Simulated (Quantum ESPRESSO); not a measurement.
# Computing U for Cr in CrB2

Wanted: U for Cr in CrB2 without fitting to experiment.

Main program and level: Quantum ESPRESSO 7.5; functionals named at each step; plane waves, collinear spin, no spin–orbit coupling.

### 1. Set-up

The structure is hexagonal, space group P6/mmm (No. 191). The conventional cell has a = 2.970 Å, b = 2.970 Å, c = 3.070 Å, α = 90.00°, β = 90.00°, γ = 120.00°. Nearest to Cr lie 12 B at 2.30 Å. Nearest to B lie 3 B at 1.71 Å and 6 Cr at 2.30 Å. Farther neighbours are not listed.

### 2. Choosing the state

The response depends on the magnetic state, so a state is chosen first.

3 starts were run under PBE, Quantum ESPRESSO with GBRV potentials; the lowest per atom is taken, and its run is shown. Energies are taken at zero occupation width.

The input, pw.in:

```
&control
  calculation = 'scf'
  prefix = 'pw'
  outdir = './tmp/'
  pseudo_dir = './pseudo/'
  verbosity = 'low'
/
&system
  ibrav = 0
  nat = 6
  ntyp = 3
  ecutwfc = 45
  ecutrho = 360
  nbnd = 31
  occupations = 'smearing'
  smearing = 'fd'
  degauss = 0.00734986
  nspin = 2
  starting_magnetization(1) = 0.1786
  starting_magnetization(2) = -0.1786
/
&electrons
  conv_thr = 1.5e-08
  electron_maxstep = 120
  mixing_beta = 0.3
  mixing_mode = 'plain'
/
ATOMIC_SPECIES
  Cr1 51.9961 Cr.upf
  Cr2 51.9961 Cr.upf
  B 10.8100 B.upf
CELL_PARAMETERS angstrom
  2.97000000 0.00000000 0.00000000
  -2.97000000 5.14419090 0.00000000
  0.00000000 0.00000000 3.07000000
ATOMIC_POSITIONS crystal
  Cr1 0.00000000 0.00000000 0.00000000
  Cr2 0.00000000 0.50000000 0.00000000
  B 0.33333333 0.33333333 0.50000000
  B 0.33333333 0.83333333 0.50000000
  B 0.66666667 0.16666667 0.50000000
  B 0.66666667 0.66666667 0.50000000
K_POINTS automatic
  14 7 12 0 0 0
```

On the command line:

```bash
OMP_NUM_THREADS=1 mpirun -n 4 pw.x -nk 4 -in pw.in > pw.out
```

The program printed:

```text
Program PWSCF v.7.5 starts
[...]
unit-cell volume          =     316.5254 (a.u.)^3
     number of atoms/cell      =            6
[...]
number of electrons       =        40.00
     number of Kohn-Sham states=           31
     kinetic-energy cutoff     =      45.0000  Ry
     charge density cutoff     =     360.0000  Ry
     scf convergence threshold =      1.5E-08
[...]
Exchange-correlation=  SLA  PW   PBX  PBC
[...]
atomic species   magnetization
[...]
8 Sym. Ops., with inversion, found
[...]
number of k points=   224  Fermi-Dirac smearing, width (Ry)=  0.0073
[...]
iteration #  1     ecut=    45.00 Ry     beta= 0.30
[...]
total energy              =    -374.50925478 Ry
     estimated scf accuracy    <       7.79716032 Ry
     total magnetization       =     0.00 Bohr mag/cell
     absolute magnetization    =     1.63 Bohr mag/cell
     iteration #  2     ecut=    45.00 Ry     beta= 0.30
[...]
total energy              =    -376.08728926 Ry
     estimated scf accuracy    <       3.81231339 Ry
     total magnetization       =     0.00 Bohr mag/cell
     absolute magnetization    =     3.61 Bohr mag/cell
     iteration #  3     ecut=    45.00 Ry     beta= 0.30
[...]
total energy              =    -376.69623041 Ry
     estimated scf accuracy    <       0.08535653 Ry
     total magnetization       =     0.01 Bohr mag/cell
     absolute magnetization    =     3.35 Bohr mag/cell
[...]
total energy              =    -376.72107744 Ry
[...]
iteration # 14     ecut=    45.00 Ry     beta= 0.30
[...]
total energy              =    -376.72107753 Ry
     estimated scf accuracy    <       0.00000002 Ry
     total magnetization       =     0.00 Bohr mag/cell
     absolute magnetization    =     2.99 Bohr mag/cell
     iteration # 15     ecut=    45.00 Ry     beta= 0.30
[...]
Magnetic moment per site  (integrated on atomic sphere of radius R)
     atom   1 (R=0.320)  charge= 11.8112  magn=  1.2855
     atom   2 (R=0.320)  charge= 11.8111  magn= -1.2855
     atom   3 (R=0.238)  charge=  1.3350  magn=  0.0079
     atom   4 (R=0.238)  charge=  1.3350  magn= -0.0079
     atom   5 (R=0.238)  charge=  1.3350  magn= -0.0079
     atom   6 (R=0.238)  charge=  1.3350  magn=  0.0079
     End of self-consistent calculation
     Number of k-points >= 100: set verbosity='high' to print the bands.
     the Fermi energy is    16.5245 ev
!    total energy              =    -376.72107756 Ry
     estimated scf accuracy    <          4.9E-09 Ry
     smearing contrib. (-TS)   =      -0.00753061 Ry
     internal energy E=F+TS    =    -376.71354695 Ry
     The total energy is F=E-TS. E is the sum of the following terms:
     one-electron contribution =    -138.60745324 Ry
     hartree contribution      =      91.85535518 Ry
     xc contribution           =     -57.22948095 Ry
     ewald contribution        =    -272.73196794 Ry
     total magnetization       =     0.00 Bohr mag/cell
     absolute magnetization    =     2.99 Bohr mag/cell
     convergence has been achieved in  15 iterations
=------------------------------------------------------------------------------=
   JOB DONE.
=------------------------------------------------------------------------------=
```

The job ended after 2 min (4 MPI ranks of Arm Neoverse V1, shared host; peak memory 0.72 GiB; 8.1 min of CPU time).

```
                       start  atoms        final state  energy (meV an atom)
                  parallel +      3      ferromagnetic                  15.2
  compensated q=(0,1/2,0) +−      6  antiferromagnetic                   0.0
compensated q=(0,1/2,1/2) +−      6  antiferromagnetic                  16.3
```

Spin moment in the sphere by atom:

```
atom  spin moment in the sphere (μB)
 Cr1                            1.29
 Cr2                           -1.29
  B3                            0.01
  B4                           -0.01
  B5                           -0.01
  B6                            0.01
```

### 3. Reference state for the response (PBE, q = 0 alone, QE, GBRV)

The response needs a tightly converged ground state with the Hubbard machinery on and a vanishing or chosen U.

The potential files are GBRV's for PBE; pw.x takes the functional from them.

pw.in: that of step 2 with these lines changed.

```diff
@@ -18,7 +18,7 @@
   nspin = 2
-  starting_magnetization(1) = 0.1786
-  starting_magnetization(2) = -0.1786
+  starting_magnetization(1) = 0.1000
+  starting_magnetization(2) = -0.1000
 /
 &electrons
-  conv_thr = 1.5e-08
+  conv_thr = 1.5e-11
   electron_maxstep = 120
@@ -43,2 +43,5 @@
 K_POINTS automatic
-  14 7 12 0 0 0
+  10 5 8 0 0 0
+HUBBARD {ortho-atomic}
+U Cr1-3d 1e-08
+U Cr2-3d 1e-08
```

The program printed:

```text
[banner, memory and clock lines left out]
Program PWSCF v.7.5 starts
[...]
unit-cell volume          =     316.5254 (a.u.)^3
     number of atoms/cell      =            6
[...]
number of electrons       =        40.00
     number of Kohn-Sham states=           31
     kinetic-energy cutoff     =      45.0000  Ry
     charge density cutoff     =     360.0000  Ry
     scf convergence threshold =      1.5E-11
[...]
Exchange-correlation=  SLA  PW   PBX  PBC
[...]
Hubbard projectors: ortho-atomic
     Hubbard parameters of DFT+U (Dudarev formulation) in eV:
[...]
atomic species   magnetization
[...]
8 Sym. Ops., with inversion, found
[...]
number of k points=    90  Fermi-Dirac smearing, width (Ry)=  0.0073
[...]
Number of occupied Hubbard levels =    6.8000
     Atomic wfc used for Hubbard projectors are orthogonalized
[...]
iteration #  1     ecut=    45.00 Ry     beta= 0.30
[...]
Number of occupied Hubbard levels =    5.1777
[...]
total energy              =    -374.43314925 Ry
     estimated scf accuracy    <       7.96461546 Ry
     total magnetization       =     0.00 Bohr mag/cell
     absolute magnetization    =     0.92 Bohr mag/cell
     iteration #  2     ecut=    45.00 Ry     beta= 0.30
[...]
total energy              =    -375.97124124 Ry
     estimated scf accuracy    <       4.57317886 Ry
[...]
SPIN  1
     eigenvalues:
       0.481  0.509  0.597  0.616  0.858
     eigenvectors (columns):
      -0.000  0.000  0.130  0.000 -0.991
      -1.000  0.000  0.000 -0.000  0.000
[...]
occupation matrix ns (before diag.):
[...]
SPIN  2
     eigenvalues:
[...]
eigenvectors (columns):
[...]
occupation matrix ns (before diag.):
[...]
------------------------ ATOM    2 ------------------------
     Tr[ns(  2)] (up, down, total) =   1.60461  3.06031  4.66493
     Atomic magnetic moment for atom   2 =  -1.45570
     SPIN  1
     eigenvalues:
[...]
eigenvectors (columns):
[...]
occupation matrix ns (before diag.):
[...]
SPIN  2
     eigenvalues:
[...]
eigenvectors (columns):
[...]
occupation matrix ns (before diag.):
[...]
-0.034  0.000  0.000  0.601 -0.000
       0.000  0.000  0.000 -0.000  0.616
     Number of occupied Hubbard levels =    9.3299
     Number of k-points >= 100: set verbosity='high' to print the bands.
     the Fermi energy is    16.5288 ev
!    total energy              =    -376.72103607 Ry
     estimated scf accuracy    <          8.3E-12 Ry
     smearing contrib. (-TS)   =      -0.00740431 Ry
     internal energy E=F+TS    =    -376.71363176 Ry
     The total energy is F=E-TS. E is the sum of the following terms:
     one-electron contribution =    -138.60897577 Ry
     hartree contribution      =      91.85721839 Ry
     xc contribution           =     -57.22990644 Ry
     ewald contribution        =    -272.73196794 Ry
     Hubbard energy            =       0.00000000 Ry
     total magnetization       =    -0.00 Bohr mag/cell
     absolute magnetization    =     3.00 Bohr mag/cell
     convergence has been achieved in  21 iterations
```

Elapsed: 71 s, on 4 MPI ranks; peak memory 0.57 GiB.

This step gave:

```yaml
magnetization: 0 μB
final_state: antiferromagnetic
largest_moment: 1.291 μB
```

### 4. PBE, q = 0 alone, QE, GBRV

The cheapest recipe shifts the site in the one cell. hp.x does this by perturbation theory on a saved ground state with a vanishing U.

The input, hp.in:

```
&inputhp
  prefix = 'pw'
  outdir = './tmp/'
  nq1 = 1, nq2 = 1, nq3 = 1
  conv_thr_chi = 1.0e-06
  iverbosity = 2
/
```

On the command line:

```bash
OMP_NUM_THREADS=1 mpirun -n 4 hp.x -nk 4 -in hp.in > hp.out
```

The program printed:

```text
[banner, memory and clock lines left out]
Program HP v.7.5 starts
[...]
Calculation of Hubbard parameters using the HP code based on DFPT
[...]
Exchange-correlation= PBE
[...]
unit-cell volume          =      316.5254 (a.u.)^3
     number of atoms/cell      =             6
[...]
Input Hubbard parameters (in eV):
[...]
The grid of q-points ( 1, 1, 1)  (  1 q-points ) :
[...]
Calculation for q #   1 = (   0.0000000   0.0000000   0.0000000 )
[...]
G cutoff =  287.2456  (  36481 G-vectors)     FFT grid: ( 36, 72, 36)
     G cutoff =  143.6228  (  12863 G-vectors)  smooth grid: ( 24, 48, 25)
[...]
Atomic wfc used for the projector on the Hubbard manifold are orthogonalized
[...]
atom #  1   q point #   1   iter #   1
[...]
chi:   1  -0.9762903930
      chi:   2   0.6035548596
[...]
atom #  1   q point #   1   iter #   2
[...]
chi:   1   4.3750897822   residue:    5.3513801752
      chi:   2  -4.2703365728   residue:    4.8738914325
[...]
atom #  1   q point #   1   iter #   3
[...]
chi:   1  -0.0118085880   residue:    4.3868983702
      chi:   2   0.0612788128   residue:    4.3316153856
[...]
atom #  1   q point #   1   iter #   4
[...]
chi:   1  -0.1169027239   residue:    0.1050941359
      chi:   2  -0.0216358195   residue:    0.0829146322
[...]
atom #  1   q point #   1   iter #   5
[...]
atom #  1   q point #   1   iter #   6
[...]
atom #  1   q point #   1   iter #  20
[...]
atom #  1   q point #   1   iter #  21
[...]
chi:   2   0.0102862374   residue:    0.0000011924
[...]
atom #  1   q point #   1   iter #  22
[...]
chi:   1  -0.1233285481   residue:    0.0000009544
      chi:   2   0.0102863165   residue:    0.0000000791
[...]
CONVERGENCE HAS BEEN REACHED
[...]
q #   1 =  0.000000000   0.000000000   0.000000000
     Post-processing calculation of Hubbard parameters ...
[...]
```

Elapsed: 5.6 min, on 4 MPI ranks; peak memory 0.5 GiB; 22 min of CPU time.

Bare and screened response, and U:

```
               site  electrons  χ₀ (1/eV)  χ (1/eV)  U (eV)
Cr (site 1 of hp.x)      4.665    -0.9763   -0.1233    6.51
Cr (site 2 of hp.x)      4.665    -0.9763   -0.1233    6.51
```

For Cr the on-site elements alone give 1/χ₀ − 1/χ = 7.08 eV, and the program reports 6.51 eV from the full matrices.

U on Cr is 6.51 eV. All images of the site are shifted together here, so the value is not converged.

The response is measured on a state that is antiferromagnetic, 1.3 μB.

### 5. SCF at the computed U (PBE+U (6.51 eV, computed), QE, GBRV)

A last run at the computed value shows what it does to the state.

pw.in: that of step 3 with these lines changed.

```diff
@@ -22,3 +22,3 @@
 &electrons
-  conv_thr = 1.5e-11
+  conv_thr = 1.5e-08
   electron_maxstep = 120
@@ -45,3 +45,3 @@
 HUBBARD {ortho-atomic}
-U Cr1-3d 1e-08
-U Cr2-3d 1e-08
+U Cr1-3d 6.51
+U Cr2-3d 6.51
```

On the command line:

```bash
OMP_NUM_THREADS=1 mpirun -n 4 pw.x -nk 4 -in pw.in > pw.out
```

The program printed:

```text
[banner, memory and clock lines left out]
Program PWSCF v.7.5 starts
[...]
unit-cell volume          =     316.5254 (a.u.)^3
     number of atoms/cell      =            6
[...]
number of electrons       =        40.00
     number of Kohn-Sham states=           31
     kinetic-energy cutoff     =      45.0000  Ry
     charge density cutoff     =     360.0000  Ry
[...]
The total energy is F=E-TS. E is the sum of the following terms:
     one-electron contribution =    -138.94835480 Ry
     hartree contribution      =      93.04435219 Ry
     xc contribution           =     -57.86775551 Ry
     ewald contribution        =    -272.73196794 Ry
     Hubbard energy            =       0.52657045 Ry
     total magnetization       =     0.00 Bohr mag/cell
     absolute magnetization    =     7.50 Bohr mag/cell
     convergence has been achieved in  18 iterations
[key lines of the parts left out:]
!    total energy              =    -375.98069264 Ry
the Fermi energy is    16.4527 ev
```

Wall time 64 s (4 MPI ranks); peak memory 0.58 GiB.

Read from the output:

| Property | Result |
| --- | --- |
| magnetization | 0 μB |
| final state | antiferromagnetic |
| largest moment | 3.106 μB |

### 6. Reference state for the response (PBE, q-mesh 2×1×2, QE, GBRV)

The response needs a tightly converged ground state with the Hubbard machinery on and a vanishing or chosen U.

pw.in: that of step 5 with these lines changed.

```diff
@@ -22,3 +22,3 @@
 &electrons
-  conv_thr = 1.5e-08
+  conv_thr = 1.5e-11
   electron_maxstep = 120
@@ -45,3 +45,3 @@
 HUBBARD {ortho-atomic}
-U Cr1-3d 6.51
-U Cr2-3d 6.51
+U Cr1-3d 1e-08
+U Cr2-3d 1e-08
```

The program printed:

```text
[banner, memory and clock lines left out]
Program PWSCF v.7.5 starts
[...]
unit-cell volume          =     316.5254 (a.u.)^3
     number of atoms/cell      =            6
[...]
number of electrons       =        40.00
     number of Kohn-Sham states=           31
     kinetic-energy cutoff     =      45.0000  Ry
     charge density cutoff     =     360.0000  Ry
[...]
The total energy is F=E-TS. E is the sum of the following terms:
     one-electron contribution =    -138.60897577 Ry
     hartree contribution      =      91.85721839 Ry
     xc contribution           =     -57.22990644 Ry
     ewald contribution        =    -272.73196794 Ry
     Hubbard energy            =       0.00000000 Ry
     total magnetization       =    -0.00 Bohr mag/cell
     absolute magnetization    =     3.00 Bohr mag/cell
     convergence has been achieved in  21 iterations
[key lines of the parts left out:]
!    total energy              =    -376.72103607 Ry
the Fermi energy is    16.5288 ev
```

Elapsed: 71 s, on 4 MPI ranks; peak memory 0.57 GiB.

This step gave:

| Property | Result |
| --- | --- |
| magnetization | 0 μB |
| final state | antiferromagnetic |
| largest moment | 1.291 μB |

### 7. PBE, q-mesh 2×1×2, QE, GBRV

A mesh of wavevectors stands for a supercell in which the shifted site is farther from its images. hp.x does this by perturbation theory on a saved ground state with a vanishing U.

The input, hp.in:

```
&inputhp
  prefix = 'pw'
  outdir = './tmp/'
  nq1 = 2, nq2 = 1, nq3 = 2
  conv_thr_chi = 1.0e-06
  iverbosity = 2
/
```

On the command line:

```bash
OMP_NUM_THREADS=1 mpirun -n 4 hp.x -nk 4 -in hp.in > hp.out
```

The program printed:

```text
Program HP v.7.5 starts
[...]
Calculation of Hubbard parameters using the HP code based on DFPT
[...]
Exchange-correlation= PBE
[...]
unit-cell volume          =      316.5254 (a.u.)^3
     number of atoms/cell      =             6
[...]
Input Hubbard parameters (in eV):
[...]
The grid of q-points ( 2, 1, 2)  (  4 q-points ) :
[...]
Calculation for q #   1 = (   0.0000000   0.0000000   0.0000000 )
[...]
G cutoff =  287.2456  (  36481 G-vectors)     FFT grid: ( 36, 72, 36)
     G cutoff =  143.6228  (  12863 G-vectors)  smooth grid: ( 24, 48, 25)
[...]
Atomic wfc used for the projector on the Hubbard manifold are orthogonalized
[...]
atom #  1   q point #   1   iter #   1
[...]
chi:   1  -0.9762903930
      chi:   2   0.6035548596
[...]
atom #  1   q point #   1   iter #   2
[...]
chi:   1   4.3750897822   residue:    5.3513801752
      chi:   2  -4.2703365728   residue:    4.8738914325
[...]
atom #  1   q point #   1   iter #   3
[...]
chi:   1  -0.0118085880   residue:    4.3868983702
[...]
CONVERGENCE HAS BEEN REACHED
[...]
Calculation for q #   2 = (   0.0000000   0.0000000  -0.4837134 )
[...]
unit-cell volume          =     316.5254 (a.u.)^3
     number of atoms/cell      =            6
[...]
number of electrons       =        40.00
     number of Kohn-Sham states=           31
     kinetic-energy cutoff     =      45.0000  Ry
     charge density cutoff     =     360.0000  Ry
     Exchange-correlation= PBE
[...]
Hubbard projectors: ortho-atomic
     Hubbard parameters of DFT+U (Dudarev formulation) in eV:
[...]
atomic species   magnetization
[...]
8 Sym. Ops., with inversion, found
[...]
number of k points=   180  Fermi-Dirac smearing, width (Ry)=  0.0073
[...]
Number of occupied Hubbard levels =    9.3299
     Atomic wfc used for Hubbard projectors are orthogonalized
[...]
chi:   1  -1.7127255702
      chi:   2  -0.0343298450
[...]
atom #  1   q point #   2   iter #  28
[...]
atom #  1   q point #   2   iter #  29
      chi:   1  -0.1308575099   residue:    0.0000003976
      chi:   2   0.0080740529   residue:    0.0000008369
[...]
CONVERGENCE HAS BEEN REACHED
[...]
Calculation for q #   3 = (  -0.5000000  -0.2886751   0.0000000 )
[...]
unit-cell volume          =     316.5254 (a.u.)^3
     number of atoms/cell      =            6
[...]
number of electrons       =        40.00
     number of Kohn-Sham states=           31
     kinetic-energy cutoff     =      45.0000  Ry
     charge density cutoff     =     360.0000  Ry
     Exchange-correlation= PBE
[...]
Hubbard projectors: ortho-atomic
     Hubbard parameters of DFT+U (Dudarev formulation) in eV:
[...]
atomic species   magnetization
[...]
8 Sym. Ops., with inversion, found
[...]
number of k points=   180  Fermi-Dirac smearing, width (Ry)=  0.0073
[...]
Number of occupied Hubbard levels =    9.3299
     Atomic wfc used for Hubbard projectors are orthogonalized
```

Wall time 14 min (4 MPI ranks); peak memory 0.52 GiB.

The run was stopped unfinished when the time set aside for it ran out, so what it printed is not taken as a result.

### 8. Reference state for the response (PBE, q-mesh 2×1×2, QE, GBRV)

The response needs a tightly converged ground state with the Hubbard machinery on and a vanishing or chosen U.

pw.in: that of step 6 with these lines changed.

```diff
@@ -23,3 +23,3 @@
   conv_thr = 1.5e-11
-  electron_maxstep = 120
+  electron_maxstep = 80
   mixing_beta = 0.3
```

On the command line:

```bash
OMP_NUM_THREADS=1 mpirun -n 4 pw.x -nk 4 -in pw.in > pw.out
```

The program printed:

```text
[banner, memory and clock lines left out]
Program PWSCF v.7.5 starts
[...]
unit-cell volume          =     316.5254 (a.u.)^3
     number of atoms/cell      =            6
[...]
number of electrons       =        40.00
     number of Kohn-Sham states=           31
     kinetic-energy cutoff     =      45.0000  Ry
     charge density cutoff     =     360.0000  Ry
[...]
The total energy is F=E-TS. E is the sum of the following terms:
     one-electron contribution =    -138.60897577 Ry
     hartree contribution      =      91.85721839 Ry
     xc contribution           =     -57.22990644 Ry
     ewald contribution        =    -272.73196794 Ry
     Hubbard energy            =       0.00000000 Ry
     total magnetization       =    -0.00 Bohr mag/cell
     absolute magnetization    =     3.00 Bohr mag/cell
     convergence has been achieved in  21 iterations
[key lines of the parts left out:]
!    total energy              =    -376.72103607 Ry
the Fermi energy is    16.5288 ev
```

The job ended after 71 s (4 MPI ranks; peak memory 0.57 GiB).

Read from the output:

```
magnetization  : 0 μB
final state    : antiferromagnetic
largest moment : 1.291 μB
```

(Continued in part 2 of 2.)

[Logs and program files are shortened in this print: banners, set-up blocks, solver, clock and traceback lines can be left out without a mark of their own.]

[Logs are printed without paths, hosts, clocks, repeated set-up lines and the standing remarks that a program may print on its own settings, such as how far it seeks lower states.]

[Hosts, paths, dates, database ids (printed as entryN), source tags and the programs' standing remarks are cut or masked in the printed files.]

[Where a cell is said to come from a database of computed structures, the database is the Materials Project.]
